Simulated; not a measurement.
**ZnO (P6_3mc): Sn_Zn, q = 0**

Wanted: the geometry of Sn_Zn at charge 0 in ZnO (P6_3mc), and the states that it brings. We take a cell of 72 host atoms with 1 Zn taken out and 1 Sn put in.

Method: plane-wave PAW DFT, r2SCAN; relaxation and single points of a defect supercell.

### Step 1. Starting point

The cell holds 72 atoms: 35 Zn, 36 O and 1 Sn. Cell: a = 9.705 Å, b = 9.705 Å, c = 10.424 Å, α = 90.0°, β = 90.0°, γ = 120.0°. It derives from ZnO (space group P6_3mc). Nearest the centre at fractional (0.444, 0.556, 0.500): Sn38 at 0.00 Å, O11 at 1.97 Å, O43 at 1.97 Å, O35 at 1.97 Å, O40 at 1.98 Å, Zn9 at 3.21 Å, Zn41 at 3.21 Å, Zn13 at 3.21 Å.

Screening for the image-charge correction: ε∞ = (5.30, 5.30, 5.34), ε0 = (10.07, 10.07, 10.93), from a response run on this crystal (DFPT, PBEsol) at that run's own cell.

The cell's shortest repeat is 9.7 Å.

### Step 2. Relaxing the atoms, r2SCAN

Random displacements of about 0.05 Å break the site symmetry at the start, so that the relaxation can reach a distorted minimum if there is one. Forces are taken at one point at (¼, ¼, ¼).

q0.relax/input.yaml

```yaml
crystal:
  lattice:
    - [9.70468648, 0.0, 0.0]
    - [-4.85234324, 8.40450503, 0.0]
    - [0.0, 0.0, 10.424417]
  atoms:
    - { symbol: Zn, position: [0.22222222, 0.11111111, 0.25020876] }
    - { symbol: Zn, position: [0.11111111, 0.22222222, 0.00020876] }
    - { symbol: O, position: [0.22222222, 0.11111111, 0.43994624] }
    - { symbol: O, position: [0.11111111, 0.22222222, 0.18994624] }
    - { symbol: Zn, position: [0.22222222, 0.11111111, 0.75020876] }
    - { symbol: Zn, position: [0.11111111, 0.22222222, 0.50020876] }
    - { symbol: O, position: [0.22222222, 0.11111111, 0.93994624] }
    - { symbol: O, position: [0.11111111, 0.22222222, 0.68994624] }
    - { symbol: Zn, position: [0.22222222, 0.44444444, 0.25020876] }
    - { symbol: Zn, position: [0.11111111, 0.55555556, 0.00020876] }
    - { symbol: O, position: [0.22222222, 0.44444444, 0.43994624] }
    - { symbol: O, position: [0.11111111, 0.55555556, 0.18994624] }
    - { symbol: Zn, position: [0.22222222, 0.44444444, 0.75020876] }
    - { symbol: Zn, position: [0.11111111, 0.55555556, 0.50020876] }
    - { symbol: O, position: [0.22222222, 0.44444444, 0.93994624] }
    - { symbol: O, position: [0.11111111, 0.55555556, 0.68994624] }
    - { symbol: Zn, position: [0.22222222, 0.77777778, 0.25020876] }
    - { symbol: Zn, position: [0.11111111, 0.88888889, 0.00020876] }
    - { symbol: O, position: [0.22222222, 0.77777778, 0.43994624] }
    - { symbol: O, position: [0.11111111, 0.88888889, 0.18994624] }
    - { symbol: Zn, position: [0.22222222, 0.77777778, 0.75020876] }
    - { symbol: Zn, position: [0.11111111, 0.88888889, 0.50020876] }
    - { symbol: O, position: [0.22222222, 0.77777778, 0.93994624] }
    - { symbol: O, position: [0.11111111, 0.88888889, 0.68994624] }
    - { symbol: Zn, position: [0.55555556, 0.11111111, 0.25020876] }
    - { symbol: Zn, position: [0.44444444, 0.22222222, 0.00020876] }
    - { symbol: O, position: [0.55555556, 0.11111111, 0.43994624] }
    - { symbol: O, position: [0.44444444, 0.22222222, 0.18994624] }
    - { symbol: Zn, position: [0.55555556, 0.11111111, 0.75020876] }
    - { symbol: Zn, position: [0.44444444, 0.22222222, 0.50020876] }
    - { symbol: O, position: [0.55555556, 0.11111111, 0.93994624] }
    - { symbol: O, position: [0.44444444, 0.22222222, 0.68994624] }
    - { symbol: Zn, position: [0.55555556, 0.44444444, 0.25020876] }
    - { symbol: Zn, position: [0.44444444, 0.55555556, 0.00020876] }
    - { symbol: O, position: [0.55555556, 0.44444444, 0.43994624] }
    - { symbol: O, position: [0.44444444, 0.55555556, 0.18994624] }
    - { symbol: Zn, position: [0.55555556, 0.44444444, 0.75020876] }
    - { symbol: Sn, position: [0.44444444, 0.55555556, 0.50020876] }
    - { symbol: O, position: [0.55555556, 0.44444444, 0.93994624] }
    - { symbol: O, position: [0.44444444, 0.55555556, 0.68994624] }
    - { symbol: Zn, position: [0.55555556, 0.77777778, 0.25020876] }
    - { symbol: Zn, position: [0.44444444, 0.88888889, 0.00020876] }
    - { symbol: O, position: [0.55555556, 0.77777778, 0.43994624] }
    - { symbol: O, position: [0.44444444, 0.88888889, 0.18994624] }
    - { symbol: Zn, position: [0.55555556, 0.77777778, 0.75020876] }
    - { symbol: Zn, position: [0.44444444, 0.88888889, 0.50020876] }
    - { symbol: O, position: [0.55555556, 0.77777778, 0.93994624] }
    - { symbol: O, position: [0.44444444, 0.88888889, 0.68994624] }
    - { symbol: Zn, position: [0.88888889, 0.11111111, 0.25020876] }
    - { symbol: Zn, position: [0.77777778, 0.22222222, 0.00020876] }
    - { symbol: O, position: [0.88888889, 0.11111111, 0.43994624] }
    - { symbol: O, position: [0.77777778, 0.22222222, 0.18994624] }
    - { symbol: Zn, position: [0.88888889, 0.11111111, 0.75020876] }
    - { symbol: Zn, position: [0.77777778, 0.22222222, 0.50020876] }
    - { symbol: O, position: [0.88888889, 0.11111111, 0.93994624] }
    - { symbol: O, position: [0.77777778, 0.22222222, 0.68994624] }
    - { symbol: Zn, position: [0.88888889, 0.44444444, 0.25020876] }
    - { symbol: Zn, position: [0.77777778, 0.55555556, 0.00020876] }
    - { symbol: O, position: [0.88888889, 0.44444444, 0.43994624] }
    - { symbol: O, position: [0.77777778, 0.55555556, 0.18994624] }
    - { symbol: Zn, position: [0.88888889, 0.44444444, 0.75020876] }
    - { symbol: Zn, position: [0.77777778, 0.55555556, 0.50020876] }
    - { symbol: O, position: [0.88888889, 0.44444444, 0.93994624] }
    - { symbol: O, position: [0.77777778, 0.55555556, 0.68994624] }
    - { symbol: Zn, position: [0.88888889, 0.77777778, 0.25020876] }
    - { symbol: Zn, position: [0.77777778, 0.88888889, 0.00020876] }
    - { symbol: O, position: [0.88888889, 0.77777778, 0.43994624] }
    - { symbol: O, position: [0.77777778, 0.88888889, 0.18994624] }
    - { symbol: Zn, position: [0.88888889, 0.77777778, 0.75020876] }
    - { symbol: Zn, position: [0.77777778, 0.88888889, 0.50020876] }
    - { symbol: O, position: [0.88888889, 0.77777778, 0.93994624] }
    - { symbol: O, position: [0.77777778, 0.88888889, 0.68994624] }
  host:
    repeats: [3, 3, 2]
    atoms:
      - { symbol: Zn, position: [0.66666667, 0.33333333, 0.50041752] }
      - { symbol: Zn, position: [0.33333333, 0.66666667, 0.00041752] }
      - { symbol: O, position: [0.66666667, 0.33333333, 0.87989248] }
      - { symbol: O, position: [0.33333333, 0.66666667, 0.37989248] }
basis:
  ecutwfc: 500
  xc_grid: 2
hamiltonian:
  xc: r2scan
  pseudopotentials: { kind: paw, paw: { folder: soft_1 } }
kpoints:
  mp_grid: { grid: [1, 1, 1], shift: [0.25, 0.25, 0.25] }
scf:
  occupations: { method: fixed }
  max_iter: 100
output:
  forces: true
  charged_corrections:
    epsilon: [5.3, 5.3, 5.34]
    static_epsilon: [10.07, 10.07, 10.93]
    defect_position: [0.444444, 0.555556, 0.500209]
relax:
  f_tol: 0.02
  max_steps: 80
  random_displacement: { amplitude: 0.05, seed: 1753 }
checkpoint:
  write: "../q0.relax.run"
  compress: false
  write_wavefunctions: true
  write_every: 100000
```

The run is started by

```
$ dft run input.yaml --threads 4 --pin off --max-ram 15073MiB --backend cpu --events-out ev --progress --plain --runs-dir out
```

Numbers of over 12 decimals in the logs are rounded to 6 here.

The log of the run:

```text
[... repeated set-up lines and file paths are left out, and long positions are rounded to six places ...]
Engine: dft, aarch64-unknown-linux-gnu
Pseudopotentials: kind: paw
Pseudopotential: Zn, paw, valence charge 12, recommended cutoff 500 eV (meta_gga), soft_1/Zn.paw
Pseudopotential: O, paw, valence charge 6, recommended cutoff 500 eV (meta_gga), soft_1/O.paw
Pseudopotential: Sn, paw, valence charge 14, recommended cutoff 500 eV (meta_gga), soft_1/Sn.paw
Functional definition: r2SCAN
  parameter k0 = 0.174
  parameter k1 = 0.065
  parameter a1 = 4.9479
  exchange = r2scan_x(k0 = k0, k1 = k1, a1 = a1)
  correlation = r2scan_c
Crystal: 72 atoms, lattice volume = 850.248 Å³
Basis set: ecut = 500 eV, 21561 PW (Γ), exchange–correlation on 144×144×160 points (8 copies of the dense FFT grid, shifted against one another)
Bands: 397, of which v1, the nominal top of the filled ones, is band 325 counted from 1 (324 counted from 0)
Symmetry: 1 space group operations
k-points: 1
Non-local potential: Zn, projectors of the file, l = 0: 2, l = 1: 2, l = 2: 3, l = 3: 1
Non-local potential: O, projectors of the file, l = 0: 2, l = 1: 2, l = 2: 1
Non-local potential: Sn, projectors of the file, l = 0: 2, l = 1: 2, l = 2: 2, l = 3: 1
PAW form: soft (Blöchl's): semilocal exchange-correlation on the pseudo side does not see the compensation charge
PAW frozen core: Zn, regenerated for the run's functional (the file was generated under x = pbe(κ = 0.804, μ = 0.219515), c = pbe(β = 0.066725))
PAW frozen core: O, regenerated for the run's functional (the file was generated under x = pbe(κ = 0.804, μ = 0.219515), c = pbe(β = 0.066725))
PAW frozen core: Sn, regenerated for the run's functional (the file was generated under x = pbe(κ = 0.804, μ = 0.219515), c = pbe(β = 0.066725))
PAW one-centre angular grid: Zn, 590 points (default); XC on 160 Gauss nodes
PAW one-centre angular grid: O, 302 points (default); XC on 160 Gauss nodes
PAW one-centre angular grid: Sn, 590 points (default); XC on 160 Gauss nodes
Initial density: superposition of atomic densities (chi_scale 0.1, normalization cell, long waves kept (reshape's long-wave potential 0.08 eV rms))
Initial wavefunctions: pseudopotential atomic-orbital guess
Functional: x = r2scan, c = r2scan; τ floored in thin density (d = 2e-4 eV/Å³)
SCF iter   1: F=—  HF=-142944.697061 eV  |F-HF|=—  |Δ(HF+E_count)|=         —  Δρ=1.22e-1  dr2=6.93e1  dr2_τ=1.65e0  ethr=3.10e-3  ⟨swp⟩=5.0  Hψ=1454  notcnv=0  defer=69
preconditioner: auto → Resta (q_TF=auto, 2.609 Å⁻¹)  ε∞=5.6  [insulator: Δε(μ)=0.767 eV  Ē_g=15.093 eV  n_scr=242 (ndim 8)  ℏωp=32.5 eV  f_vac=0.000  ε∞_Penn≈5.6]
SCF iter   2: F=—  HF=-142927.648041 eV  |F-HF|=—  |Δ(HF+E_count)|=    1.70e1  Δρ=3.00e-2  dr2=6.54e0  dr2_τ=3.13e-1  ethr=3.10e-3  ⟨swp⟩=3.0  Hψ=727  notcnv=0  defer=69
SCF iter   3: F=—  HF=-142926.835188 eV  |F-HF|=—  |Δ(HF+E_count)|=   8.13e-1  Δρ=2.11e-2  dr2=3.03e0  dr2_τ=6.92e-2  ethr=1.01e-3  ⟨swp⟩=2.0  Hψ=717  notcnv=0  defer=69
SCF iter   4: F=—  HF=-142926.840486 eV  |F-HF|=—  |Δ(HF+E_count)|=   5.30e-3  Δρ=8.14e-3  dr2=2.64e-1  dr2_τ=1.06e-2  ethr=4.66e-4  ⟨swp⟩=2.0  Hψ=617  notcnv=0  defer=70
SCF iter   5: F=—  HF=-142927.044664 eV  |F-HF|=—  |Δ(HF+E_count)|=   2.04e-1  Δρ=3.46e-3  dr2=9.07e-2  dr2_τ=5.41e-3  ethr=4.06e-5  ⟨swp⟩=3.0  Hψ=757  notcnv=0  defer=70
SCF iter   6: F=—  HF=-142927.021138 eV  |F-HF|=—  |Δ(HF+E_count)|=   2.35e-2  Δρ=1.34e-3  dr2=7.87e-3  dr2_τ=1.51e-4  ethr=1.40e-5  ⟨swp⟩=2.0  Hψ=658  notcnv=0  defer=70
SCF iter   7: F=—  HF=-142927.025207 eV  |F-HF|=—  |Δ(HF+E_count)|=   4.07e-3  Δρ=4.21e-4  dr2=1.05e-3  dr2_τ=7.95e-5  ethr=1.21e-6  ⟨swp⟩=2.0  Hψ=645  notcnv=0  defer=70
SCF iter   8: F=—  HF=-142927.025214 eV  |F-HF|=—  |Δ(HF+E_count)|=   6.48e-6  Δρ=2.30e-4  dr2=2.90e-4  dr2_τ=2.62e-5  ethr=1.61e-7  ⟨swp⟩=2.0  Hψ=650  notcnv=0  defer=70
SCF iter   9: F=—  HF=-142927.025139 eV  |F-HF|=—  |Δ(HF+E_count)|=   7.54e-5  Δρ=6.92e-5  dr2=3.16e-5  dr2_τ=1.69e-6  ethr=4.46e-8  ⟨swp⟩=2.0  Hψ=615  notcnv=0  defer=70
SCF iter  10: F=-142927.025131 eV  HF=-142927.025139 eV  |F-HF|=8.59e-6  |Δ(HF+E_count)|=   9.04e-7  Δρ=3.90e-5  dr2=9.13e-6  dr2_τ=6.52e-7  ethr=1.54e-9  ⟨swp⟩=4.0  Hψ=1370  notcnv=0
SCF 1 converged in 10 iterations: F = -142927.025131 eV  dr2 = 9.13e-6
  greatest PAW one-centre occupation: 0.993 electrons in one spin orbital (limit 2), on the Sn atom at site 37 (counted from 0), in its partial waves of l = 2
relax step   1: F+E_penalty+E_count = -142927.02513082 eV  Δ(F+E_penalty+E_count) = +0.000e0 eV  max|allowed force component| = 3.151e0 eV/Å  Δτ_max = 0.0000 Å  (10 SCF iters, dr2 threshold 1.00e-5 eV, accepted)
[... the SCF cycles and remarks between the steps are left out from here to the last step ...]
relax step   2: F+E_penalty+E_count = -142928.23201446 eV  Δ(F+E_penalty+E_count) = -1.207e0 eV  max|allowed force component| = 1.277e0 eV/Å  Δτ_max = 0.0789 Å  (7 SCF iters, dr2 threshold 1.00e-4 eV, accepted)
relax step   3: F+E_penalty+E_count = -142928.92142466 eV  Δ(F+E_penalty+E_count) = -6.894e-1 eV  max|allowed force component| = 3.102e-1 eV/Å  Δτ_max = 0.1487 Å  (7 SCF iters, dr2 threshold 1.00e-4 eV, accepted)
relax step   4: F+E_penalty+E_count = -142928.98942764 eV  Δ(F+E_penalty+E_count) = -6.800e-2 eV  max|allowed force component| = 1.918e-1 eV/Å  Δτ_max = 0.2000 Å  (8 SCF iters, dr2 threshold 6.02e-6 eV, accepted)
relax step   5: F+E_penalty+E_count = -142928.99919554 eV  Δ(F+E_penalty+E_count) = -9.768e-3 eV  max|allowed force component| = 1.107e-1 eV/Å  Δτ_max = 0.0846 Å  (7 SCF iters, dr2 threshold 2.30e-6 eV, accepted)
relax step   6: F+E_penalty+E_count = -142929.00871090 eV  Δ(F+E_penalty+E_count) = -9.515e-3 eV  max|allowed force component| = 1.494e-1 eV/Å  Δτ_max = 0.1010 Å  (7 SCF iters, dr2 threshold 4.08e-6 eV, accepted)
relax step   7: F+E_penalty+E_count = -142929.01386539 eV  Δ(F+E_penalty+E_count) = -5.154e-3 eV  max|allowed force component| = 1.665e-1 eV/Å  Δτ_max = 0.1630 Å  (7 SCF iters, dr2 threshold 7.43e-6 eV, accepted)
relax step   8: F+E_penalty+E_count = -142929.01860297 eV  Δ(F+E_penalty+E_count) = -4.738e-3 eV  max|allowed force component| = 4.930e-2 eV/Å  Δτ_max = 0.0305 Å  (5 SCF iters, dr2 threshold 2.77e-5 eV, accepted)
SCF iter   1: F=—  HF=-142929.016205 eV  |F-HF|=—  |Δ(HF+E_count)|=         —  Δρ=6.48e-4  dr2=1.68e-3  dr2_τ=8.60e-3  ethr=2.67e-6  ⟨swp⟩=5.0  Hψ=903  notcnv=0  defer=70
SCF iter   2: F=—  HF=-142929.017991 eV  |F-HF|=—  |Δ(HF+E_count)|=   1.79e-3  Δρ=3.41e-4  dr2=3.82e-4  dr2_τ=1.19e-5  ethr=2.58e-7  ⟨swp⟩=3.0  Hψ=761  notcnv=0  defer=70
SCF iter   3: F=—  HF=-142929.017992 eV  |F-HF|=—  |Δ(HF+E_count)|=   1.28e-6  Δρ=7.55e-5  dr2=3.00e-5  dr2_τ=3.48e-6  ethr=5.87e-8  ⟨swp⟩=2.0  Hψ=616  notcnv=0  defer=69
SCF iter   4: F=—  HF=-142929.018692 eV  |F-HF|=—  |Δ(HF+E_count)|=   7.00e-4  Δρ=2.90e-5  dr2=4.96e-6  dr2_τ=6.51e-7  ethr=4.62e-9  ⟨swp⟩=2.0  Hψ=655  notcnv=0  defer=66
SCF iter   5: F=—  HF=-142929.018692 eV  |F-HF|=—  |Δ(HF+E_count)|=   3.21e-7  Δρ=9.77e-6  dr2=8.06e-7  dr2_τ=2.39e-8  ethr=7.62e-10  ⟨swp⟩=2.0  Hψ=651  notcnv=0  defer=66
SCF iter   6: F=—  HF=-142929.018692 eV  |F-HF|=—  |Δ(HF+E_count)|=   2.83e-7  Δρ=6.72e-6  dr2=2.84e-7  dr2_τ=1.71e-8  ethr=1.24e-10  ⟨swp⟩=2.0  Hψ=655  notcnv=0  defer=66
SCF iter   7: F=-142929.018692 eV  HF=-142929.018692 eV  |F-HF|=1.25e-9  |Δ(HF+E_count)|=   9.62e-8  Δρ=1.27e-6  dr2=1.10e-8  dr2_τ=4.69e-10  ethr=1.54e-11  ⟨swp⟩=3.0  Hψ=1378  notcnv=0
SCF 9 converged in 7 iterations: F = -142929.018692 eV  dr2 = 1.10e-8
relax step   9: F+E_penalty+E_count = -142929.01869188 eV  Δ(F+E_penalty+E_count) = -8.891e-5 eV  max|allowed force component| = 1.054e-2 eV/Å  Δτ_max = 0.0060 Å  (7 SCF iters, accepted)
NSCF: frozen V_eff on 1 k-points
the band table was solved once a step of the walk had ended and its energy, with any forces and stress, was formed, with the checks that follow a solve (1537 applications of the Hamiltonian). They found nothing against the state; [...]
iter 1 solved again at ethr=1.70e-12 eV; its pass at ethr=3.10e-3 eV (dr2=1.10e-8 eV) is discarded
SCF iter   1: F=—  HF=-142929.018692 eV  |F-HF|=—  |Δ(HF+E_count)|=         —  Δρ=1.27e-6  dr2=1.10e-8  dr2_τ=4.70e-10  ethr=1.70e-12  ⟨swp⟩=2.0  Hψ=1409  notcnv=0
SCF iter   2: F=-142929.018692 eV  HF=-142929.018692 eV  |F-HF|=4.07e-10  |Δ(HF+E_count)|=   2.79e-9  Δρ=7.47e-7  dr2=4.94e-9  dr2_τ=1.33e-10  ethr=1.69e-12  ⟨swp⟩=3.0  Hψ=1010  notcnv=0
SCF 10 converged in 2 iterations: F = -142929.018692 eV  dr2 = 4.94e-9
NSCF: frozen V_eff on 1 k-points
the band table was solved once a step of the walk had ended and its energy, with any forces and stress, was formed, with the checks that follow a solve (1123 applications of the Hamiltonian). They found nothing against the state; [...]
SCF converged after 2 iterations
Free energy (F): -142929.018692 eV
Harris-Foulkes:  -142929.018692 eV  (|F-HF|=4.07e-10)
Internal energy: -142929.018692 eV  (E = F + TS)
E sigma→0 (E₀):  -142929.018692 eV
Fermi energy:    8.228085 eV
--- Per-component energies (eV) ---
  E_band       = 840.207378
  E_kinetic    = 11372.899570
  E_local      = -78938.893247  (includes V_loc(G=0)·N_el)
  E_nonlocal   = 31128.363530
  E_hartree    = 29918.269860
  E_xc         = -5095.321472
  E_vxc        = -5526.365269  (∫ρ·V_xc dr)
  E_paw        = -77481.857549  (= ΣΔE_a)
  E_vpaw       = -17358.488494  (= ΣTr[D̂ρ^β])
  E_aug_tail   = 0.011685  (compensation charges beyond the density's cutoff)
  E_vtau       = 326.140707  (kinetic-family band-sum trace: ∫τ·v_τ [+ j·A + Jᵃ·Aᵃ] dr)
  E_ewald      = -53825.684920
  E_core_change = -6.806150  (= ΣΔE_core)
  E_smearing   = -0.000000  (= −TS)
  E_closure    = 0.000000  (closes the sum)
  Σ components = -142929.018692   (vs F -142929.018692, Δ=0.00e0)
--- Forces (eV/Å), atoms counted from 1 ---
  atom   1  Zn    -0.00274556     0.00202529     0.00107524
  atom   2  Zn     0.00366747    -0.00613156     0.00157012
  [... 6 atoms left out ...]
  atom   9  Zn    -0.00572908     0.00094975    -0.00105119
  [... 1 atom left out ...]
  atom  11  O      0.00639999     0.00136860     0.00415206
  [... 1 atom left out ...]
  atom  13  Zn    -0.00418670     0.00471053    -0.00164020
  [... 19 atoms left out ...]
  atom  33  Zn    -0.00043266     0.00156233    -0.00172400
  [... 1 atom left out ...]
  atom  35  O     -0.00507455     0.00303809     0.00524517
  [... 2 atoms left out ...]
  atom  38  Sn     0.00328884     0.00045522    -0.01006555
  [... 1 atom left out ...]
  atom  40  O      0.00320744    -0.00040372    -0.00059151
  atom  41  Zn    -0.00223364     0.00600071    -0.00117439
  [... 1 atom left out ...]
  atom  43  O      0.00161634    -0.00305238     0.00464814
  [... 1 atom left out ...]
  atom  45  Zn    -0.00302658     0.00983483    -0.00223461
  [... 27 atoms left out ...]
  max |Σ_I F_I| component: 3.40e-2 eV/Å
--- Band table (eV) ---
  k-point 0: bands = ["-13.7753", "-13.7741", "-13.4804", "-13.4239", [... 389 left out ...] "17.7955", "17.8713", "17.9783", "18.0172"]
--- Relaxed structure (9 steps of the walk, 9 accepted, 0 SCFs on fresh bases) ---
  F+E_penalty+E_count = -142929.01869188 eV   max|allowed force component| = 1.054e-2 eV/Å
  atoms:
    - { symbol: Zn, position: [0.222206, 0.109606, 0.250919] }
    - { symbol: Zn, position: [0.108335, 0.217126, 0.001227] }
    [... 6 atoms left out ...]
    - { symbol: Zn, position: [0.223344, 0.444447, 0.234255] }
    [... 1 atom left out ...]
    - { symbol: O, position: [0.216561, 0.441913, 0.426063] }
    [... 1 atom left out ...]
    - { symbol: Zn, position: [0.214202, 0.440022, 0.761144] }
    [... 19 atoms left out ...]
    - { symbol: Zn, position: [0.556172, 0.444207, 0.234270] }
    [... 1 atom left out ...]
    - { symbol: O, position: [0.559182, 0.441593, 0.425943] }
    [... 2 atoms left out ...]
    - { symbol: Sn, position: [0.444609, 0.555368, 0.514957] }
    [... 1 atom left out ...]
    - { symbol: O, position: [0.444493, 0.555101, 0.761757] }
    - { symbol: Zn, position: [0.555800, 0.776961, 0.234499] }
    [... 1 atom left out ...]
    - { symbol: O, position: [0.558281, 0.783616, 0.426261] }
    [... 1 atom left out ...]
    - { symbol: Zn, position: [0.559646, 0.785415, 0.760881] }
    [... 27 atoms left out ...]
```

It took 5.2 min on 4 threads of Arm Neoverse V1, shared host; peak memory 2.9 GiB.

The steps of the relaxation:

| step | energy less that of the first step (eV) | largest force component (eV/Å) |
| --- | --- | --- |
| 1 | 0.0000 | 3.1514 |
| 2 | -1.2069 | 1.2768 |
| 3 | -1.8963 | 0.3102 |
| 4 | -1.9643 | 0.1918 |
| 5 | -1.9741 | 0.1107 |
| 6 | -1.9836 | 0.1494 |
| 7 | -1.9887 | 0.1665 |
| 8 | -1.9935 | 0.0493 |
| 9 | -1.9936 | 0.0105 |

The atoms that moved most (Å, from the sites as typed, ahead of the random displacement, the mean shift of all atoms taken out):

| atom | dx | dy | dz | length |
| --- | --- | --- | --- | --- |
| O40 | 0.000 | -0.004 | 0.750 | 0.750 |
| Zn34 | -0.004 | 0.003 | -0.195 | 0.195 |
| Zn9 | 0.008 | 0.000 | -0.165 | 0.165 |
| Zn33 | 0.004 | -0.002 | -0.165 | 0.165 |
| Zn41 | 0.003 | -0.007 | -0.162 | 0.163 |
| Sn38 | -0.001 | -0.002 | 0.155 | 0.155 |
| O15 | -0.090 | -0.046 | 0.117 | 0.155 |
| O47 | -0.006 | 0.103 | 0.114 | 0.154 |

The largest force component ends at 0.0105 eV/Å, within the tolerance of 0.02 eV/Å. The energy fell by 1.99 eV, counted from the randomly displaced start.

Neighbours of Sn38 at the end:

| atom | distance (Å) |
| --- | --- |
| O11 | 2.129 |
| O43 | 2.130 |
| O35 | 2.132 |
| O40 | 2.573 |
| Zn37 | 3.210 |
| Zn45 | 3.211 |
| Zn13 | 3.215 |
| Zn6 | 3.243 |
| Zn30 | 3.246 |
| Zn70 | 3.247 |
| Zn62 | 3.251 |
| Zn14 | 3.251 |
| Zn46 | 3.255 |

(Continued in part 2 of 2.)

[Logs are printed without paths, hosts, clocks, repeated set-up lines and the standing remarks that a program may print on its own settings, such as how far it seeks lower states.]

[Hosts, paths, dates, database ids (printed as entryN), source tags and the programs' standing remarks are cut or masked in the printed files.]

[A defect's name tells the site on which it was built; relaxed atoms can leave that site.]

[For some hosts the program warned that the k-mesh of the response run may be too coarse for force constants and the static dielectric constant; such warnings are not shown here.]
